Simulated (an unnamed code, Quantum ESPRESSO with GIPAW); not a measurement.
# From a shielding tensor to span, skew and asymmetry: 35Cl in Na3YCl6

A GIPAW calculation (PBEsol, plane-wave PAW, Quantum ESPRESSO with GIPAW in a patched development version; no macroscopic shape term) gives this shielding tensor, in ppm and Cartesian axes, for one Cl site of Na3YCl6 (atom 2; bound to YNa5; site symmetry 4mm):

```
    629.59        0.00        0.00
      0.00      629.59        0.00
      0.00        0.00      911.46
```

The cell is the Fm-3m form of a database entry, atoms and cell relaxed, static and at 0 K.

To turn shieldings into shifts, lines fitted to measured solids are used. 35Cl: δ = (909.6 − σ) / 1.084, zero at aqueous Cl-, fitted to 5 measured values, from AlCl3, CuCl, KCl, LiCl and NaCl, with a scatter of 4.3 ppm r.m.s., with σ taken with the shape term of a sphere (7.5 ppm here). Kinds of site that fitted badly were split off after the misses were seen, so the scatter is that of the points kept.

**Task.** Find the isotropic shielding, the principal values, span and skew, and the reduced anisotropy and asymmetry, and turn them into shifts.

1. The isotropic value is a third of the trace: (629.59 + 629.59 + 911.46) / 3 = 723.5 ppm.

2. Line positions depend to first order on the symmetric part alone, (σ + σᵀ)/2, which here differs from the tensor by rounding at most. Less the isotropic value it is

```
    -93.96        0.00        0.00
      0.00      -93.96        0.00
      0.00        0.00      187.91
```

3. For this traceless matrix D, let p = tr(D²)/6 = 8828 and q = det(D)/2 = 829436. With φ = arccos(q / p^(3/2)) / 3 = 0.00°, the eigenvalues are 2√p cos(φ + 120°·m): 187.9, -94.0 and -94.0. So σ11 = 629.6, σ22 = 629.6 and σ33 = 911.5 ppm.

4. Span Ω = σ33 − σ11 = 281.9 ppm. Skew κ = 3(σ_iso − σ22)/Ω = 1.00.

5. In the Haeberlen order, zz is the value farthest from σ_iso (911.5), yy the nearest (629.6). The reduced anisotropy is σ_zz − σ_iso = 187.9 ppm and η = (σ_yy − σ_xx)/(σ_zz − σ_iso) = 0.00. η = 0 and κ = ±1 follow from the axis through the site.

6. On the shift scale δ = (909.6 − σ − 7.5) / 1.084: δ_iso = 164.7 ppm, δ11 = 251.4, δ22 = 251.4, δ33 = -8.7 ppm. From the shielding alone, a static powder pattern of a rigid site has its edges at δ11 and δ33 and its peak at δ22; the quadrupolar coupling of this nucleus reshapes it and can swamp it. The line's scatter, 4.3 ppm, is the least error to expect on δ_iso. The slope was fitted to isotropic values, so its use on principal values is an assumption. The sphere's term is a rough estimate taken as isotropic; its anisotropy can move the principal values by a few ppm, most in hexagonal and trigonal cells, where this build's susceptibility is unreliable.

Wall times in the study that this comes from, which may hold more runs than are used here (PBEsol, Na3YCl6, 10 atoms, k-mesh 3×3×3, cutoff 75 Ry), all on 4 MPI ranks of AMD EPYC 9R45 (Zen 5), shared host:

| program | run | wall time |
| --- | --- | --- |
| Quantum ESPRESSO's pw.x | SCF | 41 s |
| Quantum ESPRESSO's gipaw.x | NMR shieldings | 6.8 min |

Each time is that of one step. Some steps read the files of earlier runs, which need not all be listed here.

[Banner, clock, file and message-heading lines were taken out of the pw.x and gipaw.x logs.]

[Logs are printed without paths, hosts, clocks, repeated set-up lines and the standing remarks that a program may print on its own settings, such as how far it seeks lower states.]

[Hosts, paths, dates, database ids (printed as entryN), source tags and the programs' standing remarks are cut or masked in the printed files.]

[This study's Quantum ESPRESSO runs used a patched development version (8.0dev).]
